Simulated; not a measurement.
Computed results, one entry a study.

```
! title: The energy per atom of LiVO3 (C2/c)
! method: plane-wave PAW DFT, PBEsol; relaxation of a reference phase for chemical potentials; PAW set soft_1
! program: unnamed code
! settings: cutoff 420 eV, 5×5×5 k-mesh, smearing width 0.01 eV, PAW set soft 1
! cost: 1 run, 81 s in all on 4 threads of Arm Neoverse V2, shared host (the runs of this entry)
! formation energy from Li (bcc), V (bcc) and O (O2 molecule): -2.374 eV/atom
! volume per atom, start and end: 11.59 and 11.59 Å³
! cell vectors at the end, lengths: 6.602, 6.602, 5.836 Å
CELL_PARAMETERS angstrom
5.12203 -4.16535 0.00270
5.12203 4.16535 0.00270
-2.13992 0.00000 5.42930
ATOMIC_POSITIONS crystal
Li 0.92023 0.07977 0.25000
Li 0.07977 0.92023 0.75000
Li 0.27935 0.72065 0.25000
Li 0.72065 0.27935 0.75000
V 0.81055 0.62093 0.23588
V 0.62093 0.81055 0.73588
V 0.18945 0.37907 0.76412
V 0.37907 0.18945 0.26412
O 0.32126 0.38227 0.07873
O 0.67874 0.61773 0.92127
O 0.38227 0.32126 0.57873
O 0.99901 0.22274 0.66219
O 0.00099 0.77726 0.33781
O 0.22274 0.99901 0.16219
O 0.92158 0.37506 0.22269
O 0.77726 0.00099 0.83781
O 0.37506 0.92158 0.72269
O 0.62494 0.07842 0.27731
O 0.07842 0.62494 0.77731
O 0.61773 0.67874 0.42127
```

[Logs are printed without paths, hosts, clocks, repeated set-up lines and the standing remarks that a program may print on its own settings, such as how far it seeks lower states.]

[Hosts, paths, dates, database ids (printed as entryN), source tags and the programs' standing remarks are cut or masked in the printed files.]
